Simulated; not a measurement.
# V_N-Pt_Al (+2) in a 72-atom cell of AlN (P6_3mc)

Aim: the structure, spin and electronic states of V_N-Pt_Al in AlN (P6_3mc) with charge +2. The model is a cell of 72 host atoms with 1 site emptied and Pt put on another atom's site.

Method: plane-wave PAW DFT, r2SCAN; relaxation and single points of a defect supercell at fixed charge in a uniform background.

## Step 1: The starting structure

The cell holds 71 atoms: 35 Al, 35 N and 1 Pt. Its edges and angles: a = 9.320 Å, b = 9.320 Å, c = 9.956 Å, α = 90.0°, β = 90.0°, γ = 120.0°. It derives from AlN (space group P6_3mc). Nearest the centre at fractional (0.667, 0.500, 0.470): Pt57 at 0.94 Å, Al33 at 2.37 Å, N63 at 2.37 Å, Al26 at 2.39 Å, N66 at 2.39 Å, N58 at 2.39 Å, Al34 at 2.39 Å, N59 at 2.92 Å. The cell carries charge +2.

Structure file:

```xyz
71
Lattice="9.3196 0.0000 0.0000 -4.6598 8.0710 0.0000 0.0000 0.0000 9.9565" Properties=species:S:1:pos:R:3 pbc="T T T"
Al    1.5533    0.8968    2.4852
Al    0.0000    1.7936    4.9743
N     1.5533    0.8968    4.3848
N     0.0000    1.7936    1.8957
Al    1.5533    0.8968    7.4634
Al    0.0000    1.7936    9.9525
N     1.5533    0.8968    9.3631
N     0.0000    1.7936    6.8739
Al    0.0000    3.5871    2.4852
Al   -1.5533    4.4839    4.9743
N     0.0000    3.5871    4.3848
N    -1.5533    4.4839    1.8957
Al    0.0000    3.5871    7.4634
Al   -1.5533    4.4839    9.9525
N     0.0000    3.5871    9.3631
N    -1.5533    4.4839    6.8739
Al   -1.5533    6.2774    2.4852
Al   -3.1065    7.1742    4.9743
N    -1.5533    6.2774    4.3848
N    -3.1065    7.1742    1.8957
Al   -1.5533    6.2774    7.4634
Al   -3.1065    7.1742    9.9525
N    -1.5533    6.2774    9.3631
N    -3.1065    7.1742    6.8739
Al    4.6598    0.8968    2.4852
Al    3.1065    1.7936    4.9743
N     4.6598    0.8968    4.3848
N     3.1065    1.7936    1.8957
Al    4.6598    0.8968    7.4634
Al    3.1065    1.7936    9.9525
N     4.6598    0.8968    9.3631
N     3.1065    1.7936    6.8739
Al    3.1065    3.5871    2.4852
Al    1.5533    4.4839    4.9743
N     1.5533    4.4839    1.8957
Al    3.1065    3.5871    7.4634
Al    1.5533    4.4839    9.9525
N     3.1065    3.5871    9.3631
N     1.5533    4.4839    6.8739
Al    1.5533    6.2774    2.4852
Al    0.0000    7.1742    4.9743
N     1.5533    6.2774    4.3848
N     0.0000    7.1742    1.8957
Al    1.5533    6.2774    7.4634
Al    0.0000    7.1742    9.9525
N     1.5533    6.2774    9.3631
N     0.0000    7.1742    6.8739
Al    7.7663    0.8968    2.4852
Al    6.2130    1.7936    4.9743
N     7.7663    0.8968    4.3848
N     6.2130    1.7936    1.8957
Al    7.7663    0.8968    7.4634
Al    6.2130    1.7936    9.9525
N     7.7663    0.8968    9.3631
N     6.2130    1.7936    6.8739
Al    6.2130    3.5871    2.4852
Pt    4.6598    4.4839    4.9743
N     6.2130    3.5871    4.3848
N     4.6598    4.4839    1.8957
Al    6.2130    3.5871    7.4634
Al    4.6598    4.4839    9.9525
N     6.2130    3.5871    9.3631
N     4.6598    4.4839    6.8739
Al    4.6598    6.2774    2.4852
Al    3.1065    7.1742    4.9743
N     4.6598    6.2774    4.3848
N     3.1065    7.1742    1.8957
Al    4.6598    6.2774    7.4634
Al    3.1065    7.1742    9.9525
N     4.6598    6.2774    9.3631
N     3.1065    7.1742    6.8739
```

Screening for the image-charge correction: ε∞ = (4.49, 4.49, 4.72), ε0 = (8.15, 8.15, 9.65), computed on the host (DFPT, PBEsol, on the r2SCAN cell), and a cell off the functional's own equilibrium shifts the ionic part.

The cell's shortest repeat is 9.3 Å.

The run is spin-polarised, with the moment locked to 2 μB.

## Step 2: Relaxing the atoms, r2SCAN

Each atom starts 0.05 Å or so off its site in a random direction: a symmetric start keeps its symmetry, and would miss off-centre moves and Jahn–Teller distortions. Forces are taken at one point at (¼, ¼, ¼). The cell holds 2 electrons fewer than the neutral one, with a uniform background that keeps it neutral on the whole. The moment is locked at 2 μB to get this spin state; other moments, where tried, are runs of their own.

qp2_M2.relax/input.yaml reads:

```yaml
crystal:
  lattice:
    - [9.31956554, 9.0e-08, 0.0]
    - [-4.65978284, 8.07098046, 0.0]
    - [0.0, 0.0, 9.95647772]
  atoms:
    - { symbol: Al, position: [0.22222222, 0.11111111, 0.24960167] }
    - { symbol: Al, position: [0.11111111, 0.22222222, 0.49960167] }
    - { symbol: "N", position: [0.22222222, 0.11111111, 0.44039833] }
    - { symbol: "N", position: [0.11111111, 0.22222222, 0.19039833] }
    - { symbol: Al, position: [0.22222222, 0.11111111, 0.74960167] }
    - { symbol: Al, position: [0.11111111, 0.22222222, 0.99960167] }
    - { symbol: "N", position: [0.22222222, 0.11111111, 0.94039833] }
    - { symbol: "N", position: [0.11111111, 0.22222222, 0.69039833] }
    - { symbol: Al, position: [0.22222222, 0.44444444, 0.24960167] }
    - { symbol: Al, position: [0.11111111, 0.55555556, 0.49960167] }
    - { symbol: "N", position: [0.22222222, 0.44444444, 0.44039833] }
    - { symbol: "N", position: [0.11111111, 0.55555556, 0.19039833] }
    - { symbol: Al, position: [0.22222222, 0.44444444, 0.74960167] }
    - { symbol: Al, position: [0.11111111, 0.55555556, 0.99960167] }
    - { symbol: "N", position: [0.22222222, 0.44444444, 0.94039833] }
    - { symbol: "N", position: [0.11111111, 0.55555556, 0.69039833] }
    - { symbol: Al, position: [0.22222222, 0.77777778, 0.24960167] }
    - { symbol: Al, position: [0.11111111, 0.88888889, 0.49960167] }
    - { symbol: "N", position: [0.22222222, 0.77777778, 0.44039833] }
    - { symbol: "N", position: [0.11111111, 0.88888889, 0.19039833] }
    - { symbol: Al, position: [0.22222222, 0.77777778, 0.74960167] }
    - { symbol: Al, position: [0.11111111, 0.88888889, 0.99960167] }
    - { symbol: "N", position: [0.22222222, 0.77777778, 0.94039833] }
    - { symbol: "N", position: [0.11111111, 0.88888889, 0.69039833] }
    - { symbol: Al, position: [0.55555556, 0.11111111, 0.24960167] }
    - { symbol: Al, position: [0.44444444, 0.22222222, 0.49960167] }
    - { symbol: "N", position: [0.55555556, 0.11111111, 0.44039833] }
    - { symbol: "N", position: [0.44444444, 0.22222222, 0.19039833] }
    - { symbol: Al, position: [0.55555556, 0.11111111, 0.74960167] }
    - { symbol: Al, position: [0.44444444, 0.22222222, 0.99960167] }
    - { symbol: "N", position: [0.55555556, 0.11111111, 0.94039833] }
    - { symbol: "N", position: [0.44444444, 0.22222222, 0.69039833] }
    - { symbol: Al, position: [0.55555556, 0.44444444, 0.24960167] }
    - { symbol: Al, position: [0.44444444, 0.55555556, 0.49960167] }
    - { symbol: "N", position: [0.44444444, 0.55555556, 0.19039833] }
    - { symbol: Al, position: [0.55555556, 0.44444444, 0.74960167] }
    - { symbol: Al, position: [0.44444444, 0.55555556, 0.99960167] }
    - { symbol: "N", position: [0.55555556, 0.44444444, 0.94039833] }
    - { symbol: "N", position: [0.44444444, 0.55555556, 0.69039833] }
    - { symbol: Al, position: [0.55555556, 0.77777778, 0.24960167] }
    - { symbol: Al, position: [0.44444444, 0.88888889, 0.49960167] }
    - { symbol: "N", position: [0.55555556, 0.77777778, 0.44039833] }
    - { symbol: "N", position: [0.44444444, 0.88888889, 0.19039833] }
    - { symbol: Al, position: [0.55555556, 0.77777778, 0.74960167] }
    - { symbol: Al, position: [0.44444444, 0.88888889, 0.99960167] }
    - { symbol: "N", position: [0.55555556, 0.77777778, 0.94039833] }
    - { symbol: "N", position: [0.44444444, 0.88888889, 0.69039833] }
    - { symbol: Al, position: [0.88888889, 0.11111111, 0.24960167] }
    - { symbol: Al, position: [0.77777778, 0.22222222, 0.49960167] }
    - { symbol: "N", position: [0.88888889, 0.11111111, 0.44039833] }
    - { symbol: "N", position: [0.77777778, 0.22222222, 0.19039833] }
    - { symbol: Al, position: [0.88888889, 0.11111111, 0.74960167] }
    - { symbol: Al, position: [0.77777778, 0.22222222, 0.99960167] }
    - { symbol: "N", position: [0.88888889, 0.11111111, 0.94039833] }
    - { symbol: "N", position: [0.77777778, 0.22222222, 0.69039833] }
    - { symbol: Al, position: [0.88888889, 0.44444444, 0.24960167] }
    - { symbol: Pt, position: [0.77777778, 0.55555556, 0.49960167] }
    - { symbol: "N", position: [0.88888889, 0.44444444, 0.44039833] }
    - { symbol: "N", position: [0.77777778, 0.55555556, 0.19039833] }
    - { symbol: Al, position: [0.88888889, 0.44444444, 0.74960167] }
    - { symbol: Al, position: [0.77777778, 0.55555556, 0.99960167] }
    - { symbol: "N", position: [0.88888889, 0.44444444, 0.94039833] }
    - { symbol: "N", position: [0.77777778, 0.55555556, 0.69039833] }
    - { symbol: Al, position: [0.88888889, 0.77777778, 0.24960167] }
    - { symbol: Al, position: [0.77777778, 0.88888889, 0.49960167] }
    - { symbol: "N", position: [0.88888889, 0.77777778, 0.44039833] }
    - { symbol: "N", position: [0.77777778, 0.88888889, 0.19039833] }
    - { symbol: Al, position: [0.88888889, 0.77777778, 0.74960167] }
    - { symbol: Al, position: [0.77777778, 0.88888889, 0.99960167] }
    - { symbol: "N", position: [0.88888889, 0.77777778, 0.94039833] }
    - { symbol: "N", position: [0.77777778, 0.88888889, 0.69039833] }
  host:
    repeats: [3, 3, 2]
    atoms:
      - { symbol: Al, position: [0.66666667, 0.33333333, 0.49920333] }
      - { symbol: Al, position: [0.33333333, 0.66666667, 0.99920333] }
      - { symbol: "N", position: [0.66666667, 0.33333333, 0.88079667] }
      - { symbol: "N", position: [0.33333333, 0.66666667, 0.38079667] }
total_charge: 2
basis:
  ecutwfc: 500
  xc_grid: 2
hamiltonian:
  xc: r2scan
  pseudopotentials: { kind: paw, paw: { folder: soft_1 } }
kpoints:
  mp_grid: { grid: [1, 1, 1], shift: [0.25, 0.25, 0.25] }
magnetization:
  spin_polarized: true
  initial_magnetization: 2
  spin_locking: { lock_magnetization: hard }
scf:
  occupations: { method: fixed }
  max_iter: 60
output:
  forces: true
  charged_corrections:
    epsilon: [4.49, 4.49, 4.72]
    static_epsilon: [8.15, 8.15, 9.65]
    defect_position: [0.666667, 0.5, 0.47]
relax:
  f_tol: 0.02
  max_steps: 80
  random_displacement: { amplitude: 0.05, seed: 6485 }
checkpoint:
  write: "../qp2_M2.relax.run"
  compress: false
  write_wavefunctions: true
  write_every: 100000
```

On the command line:

```
dft run input.yaml --threads 4 --pin off --max-ram 15073MiB --backend cpu --events-out ev --progress --plain --runs-dir out
```

Numbers of over 12 decimals in the logs are rounded to 6 here.

Output:

```text
[... repeated set-up lines and file paths are left out, and long positions are rounded to six places ...]
Warning: This run holds its total moment fixed (magnetization.spin_locking.lock_magnetization: hard) and mixes its density by anderson or broyden (scf.mixing.algorithm, typed or taken by auto). [...]
Engine: dft, aarch64-unknown-linux-gnu
Pseudopotentials: kind: paw
Pseudopotential: Al, paw, valence charge 3, recommended cutoff 500 eV (meta_gga), soft_1/Al.paw
Pseudopotential: N, paw, valence charge 5, recommended cutoff 500 eV (meta_gga), soft_1/N.paw
Pseudopotential: Pt, paw, valence charge 18, recommended cutoff 500 eV (meta_gga), soft_1/Pt.paw
Functional definition: r2SCAN
  parameter k0 = 0.174
  parameter k1 = 0.065
  parameter a1 = 4.9479
  exchange = r2scan_x(k0 = k0, k1 = k1, a1 = a1)
  correlation = r2scan_c
Crystal: 71 atoms, lattice volume = 748.907 Å³
Basis set: ecut = 500 eV, 18913 PW (Γ), exchange–correlation on 144×144×150 points (8 copies of the dense FFT grid, shifted against one another)
Bands: 220, of which v1, the nominal top of the filled ones, is band 148 counted from 1 (147 counted from 0)
Symmetry: 1 space group operations
k-points: 1
Non-local potential: Al, projectors of the file, l = 0: 2, l = 1: 2, l = 2: 1
Non-local potential: N, projectors of the file, l = 0: 2, l = 1: 2, l = 2: 1
Non-local potential: Pt, projectors of the file, l = 0: 3, l = 1: 2, l = 2: 2, l = 3: 1
PAW form: soft (Blöchl's): semilocal exchange-correlation on the pseudo side does not see the compensation charge
PAW frozen core: Al, regenerated for the run's functional (the file was generated under x = pbe(κ = 0.804, μ = 0.219515), c = pbe(β = 0.066725))
PAW frozen core: N, regenerated for the run's functional (the file was generated under x = pbe(κ = 0.804, μ = 0.219515), c = pbe(β = 0.066725))
PAW frozen core: Pt, regenerated for the run's functional (the file was generated under x = pbe(κ = 0.804, μ = 0.219515), c = pbe(β = 0.066725))
PAW one-centre angular grid: Al, 302 points (default); XC on 160 Gauss nodes
PAW one-centre angular grid: N, 302 points (default); XC on 160 Gauss nodes
PAW one-centre angular grid: Pt, 590 points (default); XC on 160 Gauss nodes
Initial density: superposition of atomic densities (chi_scale 0.1, normalization cell, long waves kept (reshape's long-wave potential 0.21 eV rms))
Starting moments: Σ|m| = 2 μB on 71 of 71 sites
Initial wavefunctions: pseudopotential atomic-orbital guess
Functional: x = r2scan, c = r2scan; τ floored in thin density (d = 2e-4 eV/Å³)
SCF iter   1: F=—  HF=-45085.000665 eV  |F-HF|=—  |Δ(HF+E_count)|=         —  Δρ=7.23e-2 (↑6.96e-2 ↓7.23e-2)  dr2=1.87e2  dr2_τ=5.11e0  dr2_m=4.04e-1  M=2.000 μB ∫|m|=2.018 μB  β_m=1.20  ethr=3.10e-3  ⟨swp⟩=5.0  Hψ=1362  notcnv=0  defer=134
preconditioner: auto → Resta (q_TF=auto, 2.337 Å⁻¹)  ε∞=3.4  [insulator: Δε(μ)=0.198 eV  Ē_g=15.019 eV  n_scr=162 (ndim 8)  ℏωp=23.0 eV  f_vac=0.000  ε∞_Penn≈3.4]
spin=Collinear: Resta preconditioning applied to the charge; magnetization (m = ρ↑ − ρ↓) channel mixes plain (no charge-response kernel on spin).
SCF iter   2: F=—  HF=-45047.581780 eV  |F-HF|=—  |Δ(HF+E_count)|=    3.74e1  Δρ=3.59e-2 (↑3.59e-2 ↓3.54e-2)  dr2=4.73e1  dr2_τ=4.95e-1  dr2_m=2.99e-2  M=2.000 μB ∫|m|=2.112 μB  β_m=1.20  ethr=3.10e-3  ⟨swp⟩=3.0  Hψ=763  notcnv=0  defer=138  κ⁻¹=1.0e0(r=1)
SCF iter   3: F=—  HF=-45042.544095 eV  |F-HF|=—  |Δ(HF+E_count)|=    5.04e0  Δρ=1.82e-2 (↑1.82e-2 ↓1.80e-2)  dr2=6.56e0  dr2_τ=6.62e-2  dr2_m=6.91e-3  M=2.000 μB ∫|m|=2.162 μB  β_m=1.20  ethr=3.10e-3  ⟨swp⟩=2.5  Hψ=746  notcnv=0  defer=138  κ⁻¹=6.7e-2(r=2)
SCF iter   4: F=—  HF=-45043.126912 eV  |F-HF|=—  |Δ(HF+E_count)|=   5.83e-1  Δρ=1.18e-2 (↑1.18e-2 ↓1.18e-2)  dr2=2.20e0  dr2_τ=3.13e-2  dr2_m=1.36e-3  M=2.000 μB ∫|m|=2.175 μB  β_m=1.20  ethr=2.21e-3  ⟨swp⟩=2.0  Hψ=462  notcnv=0  defer=138  κ⁻¹=8.2e-3(r=3)
SCF iter   5: F=—  HF=-45043.301428 eV  |F-HF|=—  |Δ(HF+E_count)|=   1.75e-1  Δρ=3.67e-3 (↑3.59e-3 ↓3.67e-3)  dr2=2.31e-1  dr2_τ=5.22e-3  dr2_m=9.29e-4  M=2.000 μB ∫|m|=2.166 μB  β_m=1.20  ethr=7.44e-4  ⟨swp⟩=2.0  Hψ=313  notcnv=0  defer=139  κ⁻¹=1.3e-3(r=4)
SCF iter   6: F=—  HF=-45043.326100 eV  |F-HF|=—  |Δ(HF+E_count)|=   2.47e-2  Δρ=9.49e-4 (↑9.49e-4 ↓9.09e-4)  dr2=1.34e-2  dr2_τ=3.12e-4  dr2_m=7.12e-4  M=2.000 μB ∫|m|=2.163 μB  β_m=1.20  ethr=7.79e-5  ⟨swp⟩=2.5  Hψ=566  notcnv=0  defer=140  κ⁻¹=2.5e-4(r=5)
SCF iter   7: F=—  HF=-45043.329394 eV  |F-HF|=—  |Δ(HF+E_count)|=   3.29e-3  Δρ=6.51e-4 (↑6.51e-4 ↓6.49e-4)  dr2=6.43e-3  dr2_τ=1.28e-4  dr2_m=1.87e-5  M=2.000 μB ∫|m|=2.160 μB  β_m=1.20  ethr=4.54e-6  ⟨swp⟩=2.0  Hψ=521  notcnv=0  defer=140  κ⁻¹=2.7e-5(r=6)
SCF iter   8: F=—  HF=-45043.329798 eV  |F-HF|=—  |Δ(HF+E_count)|=   4.04e-4  Δρ=3.07e-4 (↑2.96e-4 ↓3.07e-4)  dr2=1.48e-3  dr2_τ=3.05e-5  dr2_m=1.21e-5  M=2.000 μB ∫|m|=2.160 μB  β_m=1.20  ethr=2.17e-6  ⟨swp⟩=2.0  Hψ=658  notcnv=0  defer=140  κ⁻¹=6.7e-6(r=7)
SCF iter   9: F=—  HF=-45043.330347 eV  |F-HF|=—  |Δ(HF+E_count)|=   5.49e-4  Δρ=7.19e-5 (↑6.94e-5 ↓7.19e-5)  dr2=1.21e-4  dr2_τ=1.57e-6  dr2_m=1.10e-6  M=2.000 μB ∫|m|=2.159 μB  β_m=1.20  ethr=4.99e-7  ⟨swp⟩=2.0  Hψ=602  notcnv=0  defer=140  κ⁻¹=4.8e-7(r=8)
[...]
relax step  13: F+E_penalty+E_count = -45047.07338157 eV  Δ(F+E_penalty+E_count) = -3.941e-4 eV  max|allowed force component| = 1.015e-2 eV/Å  Δτ_max = 0.0061 Å  (7 SCF iters, dr2 threshold 6.87e-7 eV, accepted)
[...]
relax step  14: F+E_penalty+E_count = -45047.07338161 eV  Δ(F+E_penalty+E_count) = -3.893e-8 eV  max|allowed force component| = 1.013e-2 eV/Å  Δτ_max = 0.0000 Å  (3 SCF iters, accepted)
NSCF: frozen V_eff on 1 k-points
the band table was solved once a step of the walk had ended and its energy, with any forces and stress, was formed, with the checks that follow a solve (2350 applications of the Hamiltonian). They found nothing against the state; [...]
iter 1 solved again at ethr=6.13e-12 eV; its pass at ethr=3.10e-3 eV (dr2=1.81e-8 eV) is discarded
SCF iter   1: F=—  HF=-45047.073382 eV  |F-HF|=—  |Δ(HF+E_count)|=         —  Δρ=8.88e-7 (↑8.88e-7 ↓8.58e-7)  dr2=1.80e-8  dr2_τ=3.04e-10  dr2_m=5.02e-10  M=2.000 μB ∫|m|=2.149 μB  β_m=1.20  ethr=6.13e-12  ⟨swp⟩=1.0  Hψ=1220  notcnv=0
SCF iter   2: F=-45047.073382 eV  HF=-45047.073382 eV  |F-HF|=6.07e-9  |Δ(HF+E_count)|=   5.85e-9  Δρ=6.46e-7 (↑6.39e-7 ↓6.46e-7)  dr2=1.07e-8  dr2_τ=7.83e-11  dr2_m=2.62e-11  M=2.000 μB ∫|m|=2.149 μB  ethr=6.08e-12  ⟨swp⟩=2.0  Hψ=744  notcnv=0
SCF 15 converged in 2 iterations: F = -45047.073382 eV  dr2 = 1.07e-8
NSCF: frozen V_eff on 1 k-points
the band table was solved once a step of the walk had ended and its energy, with any forces and stress, was formed, with the checks that follow a solve (1545 applications of the Hamiltonian). They found nothing against the state; [...]
SCF converged after 2 iterations
Stability not checked: this state was not tested for a lower state beside it, because the mixer in use, unlike msr1, does not test its closes by its own steps (another_mixer; see scf.mixing.algorithm and scf.lower_state_search)
Magnetization: 2.0000 μB (149.0000 up, 147.0000 down)
Absolute magnetization: 2.1539 μB (∫|ρ↑−ρ↓|, with the PAW one-centre terms)
Spin contamination: 0.0101 ħ² per cell (⟨S²⟩ above its minimum at these occupations)
Per-site moments (μB) at R_I (Å): [(-0.000104632, 0.774424), (-0.000107081, 0.778731), (0.030757, 0.767688), [... 68 left out ...]
Free energy (F): -45047.073382 eV
Harris-Foulkes:  -45047.073382 eV  (|F-HF|=6.07e-9)
Internal energy: -45047.073382 eV  (E = F + TS)
E sigma→0 (E₀):  -45047.073382 eV
Fermi energy:    7.841529 (↑ 7.841529, ↓ 7.019272) eV
--- Per-component energies (eV) ---
  E_band       = 24.376563
  E_kinetic    = 6083.856472
  E_local      = -10565.121381  (includes V_loc(G=0)·N_el)
  E_nonlocal   = 1730.145583
  E_hartree    = 4060.381107
  E_xc         = -3568.408928
  E_vxc        = -4395.055553  (∫ρ·V_xc dr)
  E_paw        = -30681.191350  (= ΣΔE_a)
  E_vpaw       = -1188.885406  (= ΣTr[D̂ρ^β])
  E_aug_tail   = 0.001073  (compensation charges beyond the density's cutoff)
  E_vtau       = 238.674347  (kinetic-family band-sum trace: ∫τ·v_τ [+ j·A + Jᵃ·Aᵃ] dr)
  E_ewald      = -12103.365789
  E_core_change = -3.370168  (= ΣΔE_core)
  E_smearing   = -0.000000  (= −TS)
  E_closure    = 0.000000  (closes the sum)
  E_deformation_potential = 34.690910  (in the stress; not in F)
  Σ components = -45047.073382   (vs F -45047.073382, Δ=0.00e0)
--- Forces (eV/Å), atoms counted from 1 ---
  atom   1  Al    -0.00087730    -0.00203652     0.00486950
  atom   2  Al     0.00708205    -0.00045884    -0.00217865
  [... 23 atoms left out ...]
  atom  26  Al    -0.00310745    -0.00319015    -0.00600377
  [... 6 atoms left out ...]
  atom  33  Al    -0.00520868    -0.00079475    -0.00468433
  atom  34  Al    -0.00267825     0.00234771    -0.00406612
  [... 1 atom left out ...]
  atom  36  Al    -0.01012373    -0.00337721     0.00306958
  [... 20 atoms left out ...]
  atom  57  Pt     0.00737868    -0.00208043    -0.00161086
  atom  58  N      0.00228631     0.00454318    -0.00903287
  atom  59  N      0.00145286     0.00349867     0.00410510
  [... 3 atoms left out ...]
  atom  63  N     -0.00908491    -0.00080119    -0.00090588
  atom  64  Al     0.00339368     0.00364366    -0.00047896
  [... 1 atom left out ...]
  atom  66  N      0.00435205     0.00101192    -0.00553681
  [... 5 atoms left out ...]
  max |Σ_I F_I| component: 1.45e-2 eV/Å
--- Charged-cell corrections in eV (Makov–Payne, q = +2.000 e, ε = [8.150, 8.150, 9.650]) ---
  F (periodic)     = -45047.073382  (uncorrected; the corrections below are reported, never added to it)
  E_corr1          = +1.051110  (monopole, q²α_M/2ε̄L, of the cell on which ε is isotropic)
  F Makov-Payne    = -45046.022272  (F + E_corr1; no measured alignment; for a localised charge, not one spread in a band: unchecked)
  no potential alignment in this run, which stands beside a crystal: run the host's input off dft write-host-input, and read the two finished runs by dft place-levels (neither reads a slab, a wire or a sheet, whose cell leaves a vacuum)
--- Band table (eV) ---
  k-point 0 ↑: bands = ["-93.0144", "-46.7094", "-46.5825", "-46.4381", [... 212 left out ...] "17.9798", "18.0120", "18.0348", "18.1068"]
  k-point 0 ↓: bands = ["-92.6008", "-46.3074", "-46.0614", "-45.8679", [... 212 left out ...] "18.0226", "18.0431", "18.0754", "18.1433"]
--- Relaxed structure (14 steps of the walk, 13 accepted, 0 SCFs on fresh bases) ---
  F+E_penalty+E_count = -45047.07338161 eV   max|allowed force component| = 1.013e-2 eV/Å
  atoms:
    - { symbol: Al, position: [0.222223, 0.111679, 0.251005] }
    - { symbol: Al, position: [0.113465, 0.224001, 0.501549] }
    [... 23 atoms left out ...]
    - { symbol: Al, position: [0.444223, 0.209732, 0.509436] }
    [... 6 atoms left out ...]
    - { symbol: Al, position: [0.553792, 0.443975, 0.203880] }
    - { symbol: Al, position: [0.444507, 0.568761, 0.509254] }
    [... 1 atom left out ...]
    - { symbol: Al, position: [0.548869, 0.441364, 0.756061] }
    [... 20 atoms left out ...]
    - { symbol: Pt, position: [0.737228, 0.536022, 0.487347] }
    - { symbol: N, position: [0.894720, 0.438859, 0.438185] }
    - { symbol: N, position: [0.779950, 0.556903, 0.196929] }
    [... 3 atoms left out ...]
    - { symbol: N, position: [0.768864, 0.550859, 0.692193] }
    - { symbol: Al, position: [0.891522, 0.783536, 0.248475] }
    [... 1 atom left out ...]
    - { symbol: N, position: [0.894367, 0.791273, 0.437151] }
    [... 5 atoms left out ...]
```

The job ended after 5.5 min (4 threads of Arm Neoverse V2, shared host; peak memory 2.7 GiB; 22 min of CPU time).

(Continued in part 2 of 2.)

[Logs are printed without paths, hosts, clocks, repeated set-up lines and the standing remarks that a program may print on its own settings, such as how far it seeks lower states.]

[Hosts, paths, dates, database ids (printed as entryN), source tags and the programs' standing remarks are cut or masked in the printed files.]

[A defect's name tells the site on which it was built; relaxed atoms can leave that site.]

[For some hosts the program warned that the k-mesh of the response run may be too coarse for force constants and the static dielectric constant; such warnings are not shown here.]
